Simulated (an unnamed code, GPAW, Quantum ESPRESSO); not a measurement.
# CsPbCl3: valence-band photoemission, part 6 of 8

What would valence photoemission of CsPbCl3 look like, and what sets its shape?

unnamed code, Quantum ESPRESSO 7.5 and GPAW 26.7.0; DFT, PBE, plane-wave PAW, default files, scalar-relativistic (the session's first sound run).

So far. Step 4 (With PBEsol): At this level the gap is 1.80 eV on the path. Step 5 (Quantum ESPRESSO: self-consistent run): At this level the gap is 1.94 eV on the k-mesh of the self-consistent run, which can miss the band edges.

## Step 8: Quantum ESPRESSO: bands

Level of this step: DFT, PBE, plane waves, ultrasoft GBRV pseudopotentials, scalar-relativistic (Quantum ESPRESSO).

The bands are solved at chosen points on the fixed potential.

bands.in reads:

```
&control
  calculation = 'bands'
  prefix = 'pes'
  outdir = './tmp'
  pseudo_dir = './pp'
  verbosity = 'high'
/
&system
  ibrav = 0
  nat = 5
  ntyp = 3
  ecutwfc = 40.0
  ecutrho = 200.0
  occupations = 'smearing'
  nbnd = 36
  smearing = 'fd'
  degauss = 0.00147
/
&electrons
  conv_thr = 3e-08
  mixing_beta = 0.5
  electron_maxstep = 120
  diago_full_acc = .true.
/
ATOMIC_SPECIES
Pb 207.2000 pb_pbe_v1.uspp.F.UPF
Cs 132.9055 cs_pbe_v1.uspp.F.UPF
Cl 35.4500 cl_pbe_v1.4.uspp.F.UPF
CELL_PARAMETERS angstrom
 5.605000000 0.000000000 0.000000000
 0.000000000 5.605000000 0.000000000
 0.000000000 0.000000000 5.605000000
ATOMIC_POSITIONS crystal
Pb 0.500000000 0.500000000 0.500000000
Cs 0.000000000 0.000000000 0.000000000
Cl 0.500000000 0.000000000 0.500000000
Cl 0.000000000 0.500000000 0.500000000
Cl 0.500000000 0.500000000 0.000000000
K_POINTS crystal
92
 0.00000000 0.00000000 0.00000000 1
 0.00000000 0.03333333 0.00000000 1
 0.00000000 0.06666667 0.00000000 1
 0.00000000 0.10000000 0.00000000 1
 0.00000000 0.13333333 0.00000000 1
 0.00000000 0.16666667 0.00000000 1
 ! [... 84 more points ...]
 0.50000000 0.50000000 0.03333333 1
 0.50000000 0.50000000 0.00000000 1
```

Launch:

```bash
> OMP_NUM_THREADS=1 mpirun -n 4 pw.x -nk 4 -in bands.in > bands.out
```

Output:

```text
[banner, memory and clock lines left out]
Program PWSCF v.7.5 starts

          URL

     Atomic positions and unit cell read from directory:
     ./tmp/pes.save/

     Message from routine setup:
     using ibrav=0 with symmetry is DISCOURAGED, use correct ibrav instead

     G-vector sticks info

     bravais-lattice index     =            0
     lattice parameter (alat)  =      10.5919  a.u.
     unit-cell volume          =    1188.2928 (a.u.)^3
     number of atoms/cell      =            5
     number of atomic types    =            3
     number of electrons       =        44.00
     number of Kohn-Sham states=           36
     kinetic-energy cutoff     =      40.0000  Ry
     charge density cutoff     =     200.0000  Ry
     Exchange-correlation=  SLA  PW   PBX  PBC
                           (   1   4   3   4   0   0   0)

     celldm(1)=  10.591915  celldm(2)=   0.000000  celldm(3)=   0.000000
     celldm(4)=   0.000000  celldm(5)=   0.000000  celldm(6)=   0.000000

     crystal axes: (cart. coord. in units of alat)
               a(1) = (   1.000000   0.000000   0.000000 )
               a(2) = (   0.000000   1.000000   0.000000 )
               a(3) = (   0.000000   0.000000   1.000000 )

     reciprocal axes: (cart. coord. in units 2 pi/alat)
               b(1) = (  1.000000  0.000000  0.000000 )
               b(2) = (  0.000000  1.000000  0.000000 )
               b(3) = (  0.000000  0.000000  1.000000 )

     PseudoPot. # 1 for Pb read from file:
     ./pp/pb_pbe_v1.uspp.F.UPF
     Pseudo is Ultrasoft + core correction, Zval = 14.0
     Generated by new atomic code, or converted to UPF format
     Using radial grid of  899 points,  6 beta functions with:
                l(1) =   0
                l(2) =   0
                l(3) =   1
                l(4) =   1
                l(5) =   2
                l(6) =   2
     Q(r) pseudized with  6 coefficients,  rinner =    1.000   1.000   1.000
                                                       1.000   1.000

     PseudoPot. # 2 for Cs read from file:
     ./pp/cs_pbe_v1.uspp.F.UPF
     Pseudo is Ultrasoft + core correction, Zval =  9.0
     Generated by new atomic code, or converted to UPF format
     Using radial grid of  905 points,  6 beta functions with:
                l(1) =   0
                l(2) =   0
                l(3) =   1
                l(4) =   1
                l(5) =   2
                l(6) =   2
     Q(r) pseudized with  6 coefficients,  rinner =    1.500   1.500   1.500
                                                       1.500   1.500

     PseudoPot. # 3 for Cl read from file:
     ./pp/cl_pbe_v1.4.uspp.F.UPF
     Pseudo is Ultrasoft + core correction, Zval =  7.0
     Generated by new atomic code, or converted to UPF format
     Using radial grid of  909 points,  6 beta functions with:
                l(1) =   0
                l(2) =   0
                l(3) =   1
                l(4) =   1
                l(5) =   2
                l(6) =   2
     Q(r) pseudized with  8 coefficients,  rinner =    1.300   1.300   1.300
                                                       1.300   1.300

     atomic species   valence    mass     pseudopotential
     Pb               14.00   207.20000     Pb( 1.00)
     Cs                9.00   132.90550     Cs( 1.00)
     Cl                7.00    35.45000     Cl( 1.00)

     48 Sym. Ops., with inversion, found

                                    s                        frac. trans.

      isym =  1     identity

 cryst.   s( 1) = (     1          0          0      )
                  (     0          1          0      )
                  (     0          0          1      )

 cart.    s( 1) = (  1.0000000  0.0000000  0.0000000 )
                  (  0.0000000  1.0000000  0.0000000 )
                  (  0.0000000  0.0000000  1.0000000 )

      isym =  2     180 deg rotation - cart. axis [0,0,1]

 cryst.   s( 2) = (    -1          0          0      )
                  (     0         -1          0      )
                  (     0          0          1      )

 cart.    s( 2) = ( -1.0000000  0.0000000  0.0000000 )
                  (  0.0000000 -1.0000000  0.0000000 )
                  (  0.0000000  0.0000000  1.0000000 )

      isym =  3     180 deg rotation - cart. axis [0,1,0]

 cryst.   s( 3) = (    -1          0          0      )
                  (     0          1          0      )
                  (     0          0         -1      )

 cart.    s( 3) = ( -1.0000000  0.0000000  0.0000000 )
                  (  0.0000000  1.0000000  0.0000000 )
                  (  0.0000000  0.0000000 -1.0000000 )

      isym =  4     180 deg rotation - cart. axis [1,0,0]

 cryst.   s( 4) = (     1          0          0      )
                  (     0         -1          0      )
                  (     0          0         -1      )

 cart.    s( 4) = (  1.0000000  0.0000000  0.0000000 )
                  (  0.0000000 -1.0000000  0.0000000 )
                  (  0.0000000  0.0000000 -1.0000000 )

      isym =  5     180 deg rotation - cart. axis [1,1,0]

 cryst.   s( 5) = (     0          1          0      )
[...]
cart.    s( 5) = (  0.0000000  1.0000000  0.0000000 )
[...]
isym =  6     180 deg rotation - cart. axis [1,-1,0]

 cryst.   s( 6) = (     0         -1          0      )
[...]
cart.    s( 6) = (  0.0000000 -1.0000000  0.0000000 )
[...]
isym =  7      90 deg rotation - cart. axis [0,0,-1]

 cryst.   s( 7) = (     0         -1          0      )
[...]
cart.    s( 7) = (  0.0000000  1.0000000  0.0000000 )
[...]
isym =  8      90 deg rotation - cart. axis [0,0,1]

 cryst.   s( 8) = (     0          1          0      )
[...]
cart.    s( 8) = (  0.0000000 -1.0000000  0.0000000 )
[...]
isym =  9     180 deg rotation - cart. axis [1,0,1]

 cryst.   s( 9) = (     0          0          1      )
[...]
cart.    s( 9) = (  0.0000000  0.0000000  1.0000000 )
[...]
isym = 10     180 deg rotation - cart. axis [-1,0,1]

 cryst.   s(10) = (     0          0         -1      )
[...]
cart.    s(10) = (  0.0000000  0.0000000 -1.0000000 )
[...]
isym = 11      90 deg rotation - cart. axis [0,1,0]

 cryst.   s(11) = (     0          0         -1      )
[...]
cart.    s(11) = (  0.0000000  0.0000000  1.0000000 )
[...]
isym = 12      90 deg rotation - cart. axis [0,-1,0]

 cryst.   s(12) = (     0          0          1      )
[...]
k(   88) = (   0.5000000   0.5000000   0.1333333), wk =   0.0217391
        k(   89) = (   0.5000000   0.5000000   0.1000000), wk =   0.0217391
        k(   90) = (   0.5000000   0.5000000   0.0666667), wk =   0.0217391
        k(   91) = (   0.5000000   0.5000000   0.0333333), wk =   0.0217391
        k(   92) = (   0.5000000   0.5000000   0.0000000), wk =   0.0217391

     Dense  grid:    56667 G-vectors     FFT dimensions: (  48,  48,  48)

     Smooth grid:    40651 G-vectors     FFT dimensions: (  45,  45,  45)

     Check: negative core charge=   -0.000005

     The potential is recalculated from file :
     ./tmp/pes.save/charge-density

     negative rho (up, down):  5.943E-02 0.000E+00
     Starting wfcs are   34 randomized atomic wfcs +    2 random wfcs

     Band Structure Calculation
     Davidson diagonalization with overlap

     Computing kpt #:     1  of    23 on this pool

     Computing kpt #:     2  of    23 on this pool

     Computing kpt #:     3  of    23 on this pool

     Computing kpt #:     4  of    23 on this pool

     Computing kpt #:     5  of    23 on this pool

     Computing kpt #:     6  of    23 on this pool

     Computing kpt #:     7  of    23 on this pool

     Computing kpt #:     8  of    23 on this pool

     Computing kpt #:     9  of    23 on this pool

     Computing kpt #:    10  of    23 on this pool

     Computing kpt #:    11  of    23 on this pool

     Computing kpt #:    12  of    23 on this pool

     Computing kpt #:    13  of    23 on this pool

     Computing kpt #:    14  of    23 on this pool
     c_bands:  1 eigenvalues not converged

     Computing kpt #:    15  of    23 on this pool
     c_bands:  1 eigenvalues not converged

     Computing kpt #:    16  of    23 on this pool

     Computing kpt #:    17  of    23 on this pool
     c_bands:  1 eigenvalues not converged

     Computing kpt #:    18  of    23 on this pool
     c_bands:  1 eigenvalues not converged

     Computing kpt #:    19  of    23 on this pool
     c_bands:  1 eigenvalues not converged

     Computing kpt #:    20  of    23 on this pool

     Computing kpt #:    21  of    23 on this pool
     c_bands:  1 eigenvalues not converged

     Computing kpt #:    22  of    23 on this pool
     c_bands:  1 eigenvalues not converged

     Computing kpt #:    23  of    23 on this pool
     c_bands:  1 eigenvalues not converged

     ethr =  6.82E-11,  avg # of iterations =101.1

     End of band structure calculation

          k = 0.0000 0.0000 0.0000 (  5041 PWs)   bands (ev):

   -17.1856 -12.6395 -12.6395 -12.3964 -12.3964 -12.3964 -10.9943 -10.1183
   -10.1183  -3.9874  -3.9874  -3.9874  -2.4450  -0.4965  -0.4965  -0.4965
     1.5349   1.5349   1.5349   1.6422   1.6422   1.6422   7.5264   8.4649
     8.4649   9.3752   9.3752   9.3752  10.3650  10.3650  10.3650  12.4661
    12.4661  12.4661  12.8534  14.7889

          k = 0.0000 0.0333 0.0000 (  5077 PWs)   bands (ev):

   -17.1856 -12.6395 -12.6384 -12.3965 -12.3965 -12.3965 -10.9930 -10.1216
   -10.1183  -3.9872  -3.9872  -3.9872  -2.4646  -0.4957  -0.4957  -0.4666
     1.5336   1.5338   1.5338   1.6410   1.6410   1.6418   7.5374   8.4726
     8.4731   9.3790   9.3794   9.3794  10.3312  10.3647  10.3647  12.4472
    12.4694  12.4694  12.8528  14.7317

          k = 0.0000 0.0667 0.0000 (  5061 PWs)   bands (ev):

   -17.1855 -12.6395 -12.6352 -12.3965 -12.3965 -12.3965 -10.9890 -10.1313
   -10.1182  -3.9867  -3.9865  -3.9865  -2.5195  -0.4934  -0.4934  -0.3813
     1.5298   1.5307   1.5307   1.6375   1.6375   1.6409   7.5701   8.4954
     8.4972   9.3902   9.3913   9.3913  10.2322  10.3646  10.3646  12.3925
    12.4784  12.4784  12.8530  14.5804

          k = 0.0000 0.1000 0.0000 (  5061 PWs)   bands (ev):

   -17.1854 -12.6395 -12.6298 -12.3966 -12.3966 -12.3964 -10.9824 -10.1474
   -10.1181  -3.9859  -3.9853  -3.9853  -2.6003  -0.4896  -0.4896  -0.2514
     1.5237   1.5256   1.5256   1.6318   1.6318   1.6407   7.6236   8.5331
     8.5368   9.4089   9.4098   9.4098  10.0746  10.3665  10.3665  12.3075
    12.4903  12.4903  12.8530  14.3667

          k = 0.0000 0.1333 0.0000 (  5057 PWs)   bands (ev):

[...]
12.5013  12.5013  12.8530  14.1133

          k = 0.0000 0.1667 0.0000 (  5065 PWs)   bands (ev):

[...]
12.5059  12.5059  12.8526  13.8342

          k = 0.0000 0.2000 0.0000 (  5085 PWs)   bands (ev):

[...]
12.4985  12.4985  12.8518  13.5387

          k = 0.0000 0.2333 0.0000 (  5093 PWs)   bands (ev):

[...]
12.4738  12.4738  12.8503  13.2340

          k = 0.0000 0.2667 0.0000 (  5101 PWs)   bands (ev):

[...]
12.4283  12.4283  12.8405  12.9336

          k = 0.0000 0.3000 0.0000 (  5085 PWs)   bands (ev):

[...]
12.3608  12.3608  12.6094  12.8564

          k = 0.0000 0.3333 0.0000 (  5105 PWs)   bands (ev):

[...]
12.2730  12.2730  12.3112  12.8530

          k = 0.0000 0.3667 0.0000 (  5082 PWs)   bands (ev):

[...]
12.0266  12.1699  12.1699  12.8512

          k = 0.0000 0.4000 0.0000 (  5086 PWs)   bands (ev):

[...]
11.7670  12.0588  12.0588  12.8474

          k = 0.0000 0.4333 0.0000 (  5078 PWs)   bands (ev):

[...]
11.5485  11.9514  11.9514  12.8385

          k = 0.0000 0.4667 0.0000 (  5074 PWs)   bands (ev):

[...]
11.3959  11.8669  11.8669  12.8198

          k = 0.0000 0.5000 0.0000 (  5078 PWs)   bands (ev):

[...]
11.3397  11.8331  11.8331  12.8083

[...]
11.9571  11.9623  12.7560  12.7867

          k = 0.3667 0.3667 0.0000 (  5087 PWs)   bands (ev):

[...]
11.9012  12.2170  12.8551  12.8588

          k = 0.3333 0.3333 0.0000 (  5085 PWs)   bands (ev):

[...]
11.8380  12.4790  12.8553  12.9797

          k = 0.3000 0.3000 0.0000 (  5077 PWs)   bands (ev):

[...]
11.7831  12.7497  12.8552  13.1127

          k = 0.2667 0.2667 0.0000 (  5055 PWs)   bands (ev):

[...]
11.7541  12.8553  12.9793  13.0295

          k = 0.2333 0.2333 0.0000 (  5079 PWs)   bands (ev):

[...]
11.8993  12.8544  12.8600  13.3171

          k = 0.2000 0.2000 0.0000 (  5079 PWs)   bands (ev):

[...]
8.8514   9.1803   9.1820   9.4349   9.7194  10.3086  10.3934  11.8191
    12.1415  12.7559  12.8539  13.5265

          k = 0.1667 0.1667 0.0000 (  5061 PWs)   bands (ev):

   -17.1845 -12.6270 -12.6002 -12.3972 -12.3968 -12.3968 -10.9297 -10.2302
   -10.1587  -3.9904  -3.9770  -3.9728  -3.0956  -0.4571  -0.1405   0.2886
     1.3821   1.4869   1.5537   1.5840   1.6532   1.6800   8.0050   8.7852
     8.8160   9.2958   9.4019   9.4410   9.6220  10.2182  10.3763  11.9154
    12.3388  12.6676  12.8537  13.7039

          k = 0.1333 0.1333 0.0000 (  5081 PWs)   bands (ev):

   -17.1849 -12.6312 -12.6138 -12.3970 -12.3967 -12.3967 -10.9527 -10.1923
   -10.1441  -3.9893  -3.9805  -3.9763  -2.9137  -0.4712  -0.2646   0.0708
     1.4339   1.5030   1.5506   1.6045   1.6253   1.6633   7.8496   8.6891
[... further rows ...]
```

Numbers from this step:

* gap on the path: 1.943 eV
* least direct gap on the path: 1.943 eV
* valence top on path: -2.00e-4 eV

The electronic bands at the labelled points (eV, zero at the valence-band maximum; v1 is the highest filled band, c1 the lowest empty one):

```csv
point,v4,v3,v2,v1,c1,c2,c3,c4
Γ,-2.64,-2.53,-2.53,-2.53,3.35,4.29,4.29,5.20
0.47 of the way,-2.68,-2.58,-2.58,-2.46,3.81,4.63,4.65,4.93
X,-2.74,-2.64,-2.64,-1.69,3.03,4.69,5.20,5.33
0.47 of the way,-2.72,-2.65,-2.42,-1.49,2.80,4.22,5.11,5.13
M,-2.82,-2.76,-2.22,-0.82,2.53,2.53,4.93,5.39
0.47 of the way,-2.67,-2.63,-2.41,-2.16,4.03,4.08,4.67,5.10
Γ,-2.64,-2.53,-2.53,-2.53,3.35,4.29,4.29,5.20
0.53 of the way,-2.44,-2.44,-2.41,-1.95,3.73,3.73,3.86,4.93
R,-2.21,-2.21,-2.21,0.00,1.94,1.94,1.94,5.11
0.53 of the way,-2.52,-2.48,-2.38,-1.32,2.55,3.85,4.00,5.18
X,-2.74,-2.64,-2.64,-1.69,3.03,4.69,5.20,5.33
jump to R,-2.21,-2.21,-2.21,0.00,1.94,1.94,1.94,5.11
0.47 of the way,-2.41,-2.41,-2.22,-0.58,2.20,2.20,3.37,5.43
M,-2.82,-2.76,-2.22,-0.82,2.53,2.53,4.93,5.39
```

The path shows a direct gap of 1.94 eV (valence top at R, conduction bottom at R).

(Part 6 of 8 ends here.)

[Logs are printed without paths, hosts, clocks, repeated set-up lines and the standing remarks that a program may print on its own settings, such as how far it seeks lower states.]

[Hosts, paths, dates, database ids (printed as entryN), source tags and the programs' standing remarks are cut or masked in the printed files.]

[Maps of the electrostatic potential energy from the unnamed code leave out the sawtooth potential of an applied field or a dipole correction, so their vacuum need not be flat; work functions include it.]

[Peak lists hold at most the 14 tallest peaks of each spectrum; further lines can be left out.]
